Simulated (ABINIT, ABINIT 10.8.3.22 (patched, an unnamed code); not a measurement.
# NaH (Fm-3m): G0W0 on several meshes in ABINIT

Wanted: mesh dependence and cost of G0W0 for NaH (Fm-3m).

Method: PBE and many-body steps on it, plane waves, in ABINIT 10.8.3.22 (patched build).

## 1. The structure

Symmetry: Fm-3m, No. 225, cubic system. The conventional cell has a = 4.773 Å, b = 4.773 Å, c = 4.773 Å, α = 90.00°, β = 90.00°, γ = 90.00°. Na has 6 H at 2.39 Å nearest. Nearest to H lie 6 Na at 2.39 Å. Farther neighbours are not listed.

The cell and positions are those that the Materials Project relaxed with its own functionals (PBE, PBE+U or r2SCAN), kept fixed.

## 2. Empty states on the mesh, 4×4×4 mesh, 94 bands

This step: ABINIT 10.8.3.22 (patched build); DFT, PBE, plane waves, norm-conserving pseudopotentials.

The sums over transitions need many empty states on a uniform mesh; this step solves for them.

The input, run.abi:

```
acell 3*1.0 Angstrom
rprim 
  -0.000000000000 2.386421665200 2.386421665200
  2.386421665200 -0.000000000000 2.386421665200
  2.386421665200 2.386421665200 -0.000000000000
ntypat 2
znucl 11 1
natom 2
typat 1 2
xred 
  0.000000000000 0.000000000000 0.000000000000
  0.500000000000 0.500000000000 0.500000000000
pp_dirpath "pseudos"
pseudos "Na.upf, H.upf"
ecut 38
ngkpt 4 4 4
nshiftk 1
shiftk 0 0 0
kptopt 1
chksymbreak 0
iscf -2
irdden 1
istwfk *1
nband 94
nbdbuf 8
tolwfr 1e-09
nstep 60
prtvol 0
indata_prefix "in"
outdata_prefix "out"
tmpdata_prefix "tmp"
```

On the command line:

```console
$ abinit run.abi > log
```

Numbers of over 12 decimals in the logs are rounded to 6 here.

The log of the run:

```text
.Version 10.8.3.22 of ABINIT. v10.8.2 released Aug 2026.

 Symmetries : space group Fm -3 m (#225); Bravais cF (face-center cubic)
[... echo of the input left out ...]
== DATASET  1 ==================================================================
-   mpi_nproc: 1, omp_nthreads: -1 (-1 if OMP is not activated)

--- !DatasetInfo
iteration_state: {dtset: 1, }
dimensions: {natom: 2, nkpt: 8, mband: 94, nsppol: 1, nspinor: 1, nspden: 1, mpw: 2085, }
cutoff_energies: {ecut:  38.0, pawecutdg:  -1.0, }
[...]
4.21870    4.21870    4.24174    4.24174    4.24174    4.30994    4.34458    4.39814
   4.39814    4.39814    4.41819    4.41819    4.41819    4.45511    4.45511    4.45511
   4.47271    4.47271    4.47312    4.47312    4.47313    4.51260
 prteigrs : prtvol=0 or 1, do not print more k-points.

== END DATASET(S) ==============================================================
================================================================================

 -outvars: echo values of variables after computation  --------
            nband          94
             nkpt           8
          spgroup         225
 [... the other variables as echoed above ...]

 Calculation completed.
```

Elapsed: 22 s, on 1 MPI rank of Arm Neoverse V2, shared host; peak memory 0.08 GiB.

Numbers from this step:

| Property | Result |
| --- | --- |
| gap | 3.829 eV |
| k of the valence top | -0.25, 0.5, 0.25 |
| k of the conduction bottom | 0.5, 0, 0 |
| least direct gap | 4.708 eV |
| k points computed | 8 |
| lowest point of the top converged band, above the valence top | 110.5533 eV |

On this mesh the gap is 3.829 eV.

The density comes from a self-consistent run that is not shown.

## 3. Screening, 4×4×4 mesh, 38 bands, screening to 141.5 eV

The RPA dielectric matrix is built and inverted for each q.

This step: RPA screening on PBE, plane waves, norm-conserving pseudopotentials.

Edit run.abi of step 2 so:

```diff
@@ -20,10 +20,11 @@
 chksymbreak 0
-iscf -2
-irdden 1
 istwfk *1
-nband 94
-nbdbuf 8
-tolwfr 1e-09
-nstep 60
-prtvol 0
+occopt 1
+irdwfk 1
+optdriver 3
+nband 38
+ecuteps 5.2
+inclvkb 2
+awtr 1
+symchi 1
 indata_prefix "in"
```

On the command line:

```console
$ abinit run.abi > log
```

The log of the run:

```text
.Version 10.8.3.22 of ABINIT. v10.8.2 released Aug 2026.

 Symmetries : space group Fm -3 m (#225); Bravais cF (face-center cubic)
[... echo of the input left out ...]
== DATASET  1 ==================================================================
-   mpi_nproc: 1, omp_nthreads: -1 (-1 if OMP is not activated)

--- !DatasetInfo
iteration_state: {dtset: 1, }
dimensions: {natom: 2, nkpt: 8, mband: 38, nsppol: 1, nspinor: 1, nspden: 1, mpw: 2085, }
cutoff_energies: {ecut:  38.0, pawecutdg:  -1.0, }
electrons: {nelect:   1.00000000E+01, charge:   0.00000000E+00, occopt:   1.00000000E+00, tsmear:   1.00000000E-02, }

 SCREENING: Calculation of the susceptibility and dielectric matrices

 Based on a program developped by R.W. Godby, V. Olevano, G. Onida, and L. Reining.
 Incorporated in ABINIT by V. Olevano, G.-M. Rignanese, and M. Torrent.
.Using double precision arithmetic ; gwpc =  8

[... cell and pseudopotentials left out ...]
--------------------------------------------------------------------------------

 ==== K-mesh for the wavefunctions ====
 Number of points in the irreducible wedge :     8
[... list of points left out ...]
 Together with 48 symmetry operations and time-reversal symmetry
 yields    64 points in the full Brillouin Zone.

 ==== Q-mesh for the screening function ====
 Number of points in the irreducible wedge :     8
[... list of points left out ...]
 Together with 48 symmetry operations and time-reversal symmetry
 yields    64 points in the full Brillouin Zone.

 setmesh: FFT mesh size selected  =    24x   24x   24
          total number of points  =        13824

 vcoul_init : cutoff-mode = AUXILIARY_FUNCTION
 q-points for optical limit:   1
     1)      0.000010    0.000020    0.000030

- screening: taking advantage of time-reversal symmetry
- Maximum band index for partially occupied states nbvw = 5
- Remaining bands to be divided among processors   nbcw = 33
- Number of bands treated by each node ~33

 Number of electrons calculated from density =   10.0000; Expected =   10.0000
 average of density, n =  0.054517
 r_s =    1.6360
 omega_plasma =   22.5228 [eV]

 calculating chi0 at frequencies [eV] :
  1    0.000000E+00    0.000000E+00
  2    0.000000E+00    2.252276E+01

--------------------------------------------------------------------------------
  q-point number  1        q = ( 0.000000, 0.000000, 0.000000) [r.l.u.]
--------------------------------------------------------------------------------
[... chi0 elements left out ...]
 For q-point:  0.000010 0.000020 0.000030
  dielectric constant =   2.8837
  dielectric constant without local fields =   3.1909

  Average fulfillment of the sum rule on Im[epsilon] for q-point    1 :     41.17  [%]
[... wings left out ...]
  q-point number  2        q = ( 0.250000, 0.000000, 0.000000) [r.l.u.]
--------------------------------------------------------------------------------
[... chi0 elements left out ...]
  Average fulfillment of the sum rule on Im[epsilon] for q-point    2 :     53.72  [%]

 [... 6 further q-points ...]
```

It took 5.7 s on 1 MPI rank; peak memory 0.14 GiB.

Numbers from this step:

- ε∞ with local fields, on this mesh, along the program's q direction: 2.884
- the same without local fields: 3.191
- plasma frequency: 22.52 eV
- plane waves in the screening matrix: 113

Local fields lower ε∞ by 10 %. On a Γ-centred mesh this coarse the value itself is usually too large, while a short band sum pulls it down.

## 4. 4×4×4

The self-energy is evaluated for the states that the input lists, and the levels follow from it, in one-shot runs by the linearised quasiparticle equation.

This step: G0W0 on PBE, plane waves, norm-conserving pseudopotentials.

Edit run.abi of step 3 so:

```diff
@@ -23,8 +23,19 @@
 irdwfk 1
-optdriver 3
+optdriver 4
 nband 38
+gwcalctyp 0
+ecutsigx 38
+symsigma 1
+nkptgw 3
+kptgw 
+  -0.2500000000 0.5000000000 0.2500000000
+  0.5000000000 0.0000000000 0.0000000000
+  0.0000000000 0.0000000000 0.0000000000
+bdgw 
+  4 7
+  3 7
+  2 9
 ecuteps 5.2
-inclvkb 2
-awtr 1
-symchi 1
+irdscr 1
+ppmodel 1
 indata_prefix "in"
```

On the command line:

```console
$ abinit run.abi > log
```

The log of the run:

```text
.Version 10.8.3.22 of ABINIT. v10.8.2 released Aug 2026.

 Symmetries : space group Fm -3 m (#225); Bravais cF (face-center cubic)
[... echo of the input left out ...]
== DATASET  1 ==================================================================
-   mpi_nproc: 1, omp_nthreads: -1 (-1 if OMP is not activated)

--- !DatasetInfo
iteration_state: {dtset: 1, }
dimensions: {natom: 2, nkpt: 8, mband: 38, nsppol: 1, nspinor: 1, nspden: 1, mpw: 2085, }
cutoff_energies: {ecut:  38.0, pawecutdg:  -1.0, }
electrons: {nelect:   1.00000000E+01, charge:   0.00000000E+00, occopt:   1.00000000E+00, tsmear:   1.00000000E-02, }

 SIGMA: Calculation of the GW corrections

 Based on a program developped by R.W. Godby, V. Olevano, G. Onida, and L. Reining.
 Incorporated in ABINIT by V. Olevano, G.-M. Rignanese, and M. Torrent.
.Using double precision arithmetic ; gwpc =  8

[... cell and pseudopotentials left out ...]
--------------------------------------------------------------------------------

 ==== K-mesh for the wavefunctions ====
 Number of points in the irreducible wedge :     8
[... list of points left out ...]
 Together with 48 symmetry operations and time-reversal symmetry
 yields    64 points in the full Brillouin Zone.

 ==== Q-mesh for screening function ====
 Number of points in the irreducible wedge :     8
[... list of points left out ...]
 Together with 48 symmetry operations and time-reversal symmetry
 yields    64 points in the full Brillouin Zone.

 vcoul_init : cutoff-mode = AUXILIARY_FUNCTION
 q-points for optical limit:   1
     1)      0.000010    0.000020    0.000030
 setmesh: FFT mesh size selected  =    36x   36x   36
          total number of points  =        46656

 Number of electrons calculated from density =   10.0000; Expected =   10.0000
 average of density, n =  0.054517
 r_s =    1.6360
 omega_plasma =   22.5228 [eV]

 === KS Band Gaps ===
  >>>> For spin  1
   Minimum direct gap =   4.7080 [eV], located at k-point      :   0.5000  0.0000  0.0000
   Fundamental gap    =   3.8291 [eV], Top of valence bands at :  -0.2500  0.5000  0.2500
                                       Bottom of conduction at :   0.5000  0.0000  0.0000
 SIGMA fundamental parameters:
 PLASMON POLE MODEL  1
 number of plane-waves for SigmaX                 2085
 number of plane-waves for SigmaC and W            113
 number of plane-waves for wavefunctions          2085
 number of bands                                    38
 number of independent spin polarizations            1
 number of spinorial components                      1
 number of k-points in IBZ                           8
 number of q-points in IBZ                           8
 number of symmetry operations                      48
 number of k-points in BZ                           64
 number of q-points in BZ                           64
 number of frequencies for dSigma/dE                 9
 frequency step for dSigma/dE [eV]                0.25
 number of omega for Sigma on real axis              0
 max omega for Sigma on real axis  [eV]           0.00
 zcut for avoiding poles [eV]                     0.10

 EPSILON^-1 parameters (SCR file):
 dimension of the eps^-1 matrix on file            113
 dimension of the eps^-1 matrix used               113
 number of plane-waves for wavefunctions          2085
 number of bands                                    38
 number of q-points in IBZ                           8
 number of frequencies                               2
 number of real frequencies                          1
 number of imag frequencies                          1

 matrix elements of self-energy operator (all in [eV])

 Perturbative Calculation

--- !SelfEnergy_ee
iteration_state: {dtset: 1, }
kpoint     : [  -0.250,    0.500,    0.250, ]
spin       : 1
KS_gap     :    6.132
QP_gap     :    8.403
Delta_QP_KS:    2.271
data: !SigmaeeData |
     Band     E0 <VxcDFT>   SigX SigC(E0)      Z dSigC/dE  Sig(E)    E-E0       E
        4 -22.617 -29.035 -40.946   5.739   0.800  -0.250 -33.973  -4.938 -27.555
        5  -0.504 -10.693 -14.267   1.724   0.770  -0.299 -12.117  -1.424  -1.928
        6   5.628  -7.523  -3.223  -3.268   0.820  -0.219  -6.676   0.847   6.475
        7   5.628  -7.523  -3.223  -3.268   0.820  -0.219  -6.676   0.847   6.475

--- !SelfEnergy_ee
iteration_state: {dtset: 1, }
kpoint     : [   0.500,    0.000,    0.000, ]
spin       : 1
KS_gap     :    4.708
QP_gap     :    6.955
Delta_QP_KS:    2.247
data: !SigmaeeData |
     Band     E0 <VxcDFT>   SigX SigC(E0)      Z dSigC/dE  Sig(E)    E-E0       E
        3 -22.592 -29.105 -41.016   5.758   0.799  -0.252 -34.021  -4.917 -27.508
        4 -22.592 -29.105 -41.016   5.758   0.799  -0.252 -34.021  -4.917 -27.508
[...]
--- !SelfEnergy_ee
iteration_state: {dtset: 1, }
kpoint     : [   0.000,    0.000,    0.000, ]
spin       : 1
KS_gap     :   14.468
QP_gap     :   17.398
Delta_QP_KS:    2.931
data: !SigmaeeData |
     Band     E0 <VxcDFT>   SigX SigC(E0)      Z dSigC/dE  Sig(E)    E-E0       E
[...]
7  15.444  -6.474  -1.257  -4.427   0.889  -0.124  -5.771   0.702  16.147
        8  15.444  -6.474  -1.257  -4.427   0.889  -0.124  -5.771   0.702  16.147
        9  15.444  -6.474  -1.257  -4.427   0.889  -0.124  -5.771   0.702  16.147

== END DATASET(S) ==============================================================
================================================================================

 -outvars: echo values of variables after computation  --------
           etotal      0.0000000000E+00
            nband          38
             nkpt           8
          spgroup         225
 [... the other variables as echoed above ...]

 Calculation completed.
```

Run time: 5.8 s. Hardware: 1 MPI rank; peak memory 0.15 GiB.

This step gave:

* G0W0 gap on the points computed: 5.996 eV
* starting gap on the mesh: 3.829 eV
* k of the valence top: -0.25, 0.5, 0.25
* k of the conduction bottom: 0.5, 0, 0
* Z at the valence top: 0.77
* Z at the conduction bottom: 0.83
* least direct G0W0 gap on the computed points: 6.955 eV

The gap on the mesh goes from 3.83 eV to 6.00 eV, a correction of +2.17 eV.

## 5. Empty states on the mesh, 6×6×6 mesh, 42 bands

This step: DFT, PBE, plane waves, norm-conserving pseudopotentials.

The input, run.abi:

```
acell 3*1.0 Angstrom
rprim 
  -0.000000000000 2.386421665200 2.386421665200
  2.386421665200 -0.000000000000 2.386421665200
  2.386421665200 2.386421665200 -0.000000000000
ntypat 2
znucl 11 1
natom 2
typat 1 2
xred 
  0.000000000000 0.000000000000 0.000000000000
  0.500000000000 0.500000000000 0.500000000000
pp_dirpath "pseudos"
pseudos "Na.upf, H.upf"
ecut 38
ngkpt 6 6 6
nshiftk 1
shiftk 0 0 0
kptopt 1
chksymbreak 0
iscf -2
irdden 1
istwfk *1
nband 42
nbdbuf 4
tolwfr 1e-09
nstep 60
prtvol 0
indata_prefix "in"
outdata_prefix "out"
tmpdata_prefix "tmp"
```

On the command line:

```console
$ abinit run.abi > log
```

The log of the run:

```text
.Version 10.8.3.22 of ABINIT. v10.8.2 released Aug 2026.

 Symmetries : space group Fm -3 m (#225); Bravais cF (face-center cubic)
[... echo of the input left out ...]
== DATASET  1 ==================================================================
-   mpi_nproc: 1, omp_nthreads: -1 (-1 if OMP is not activated)

--- !DatasetInfo
iteration_state: {dtset: 1, }
dimensions: {natom: 2, nkpt: 16, mband: 42, nsppol: 1, nspinor: 1, nspden: 1, mpw: 2085, }
cutoff_energies: {ecut:  38.0, pawecutdg:  -1.0, }
[...]
1.75410    1.75410    1.75410    1.75862    1.82764    1.82764    1.82764    2.20509
   2.20509    2.33150    2.33150    2.33150    2.42410    2.42410    2.42410    2.47239
   2.47239    2.47789
 prteigrs : prtvol=0 or 1, do not print more k-points.

== END DATASET(S) ==============================================================
================================================================================

 -outvars: echo values of variables after computation  --------
            nband          42
             nkpt          16
          spgroup         225
 [... the other variables as echoed above ...]

 Calculation completed.
```

The job ended after 14 s (1 MPI rank; peak memory 0.08 GiB).

This step gave:

* gap: 3.877 eV
* k of the valence top: -0.3333, 0.5, 0.1667
* k of the conduction bottom: 0.5, 0, 0
* least direct gap: 4.708 eV
* k points computed: 16
* lowest point of the top converged band, above the valence top: 61.0000 eV

On this mesh the gap is 3.877 eV.

[end of part 1 of 2]

[Paths, hosts, dates, memory and timing lines, banners, echoed tables and standing remarks are left out of the program output.]

[Logs are printed without paths, hosts, clocks, repeated set-up lines and the standing remarks that a program may print on its own settings, such as how far it seeks lower states.]

[Runs of the session that timed out or met a known fault of the program may be left out.]

[Hosts, paths, dates, database ids (printed as entryN), source tags and the programs' standing remarks are cut or masked in the printed files.]

[G0W0 gaps are taken among the corrected bands and points alone; a level outside them can change the order at an edge.]

[Where the unnamed code stands beside ABINIT at settings called matched, ABINIT's density can come from a denser mesh and the files from another edition; pairs whose starting gaps differed by over 0.03 eV were left out, so agreement reads better than it is.]
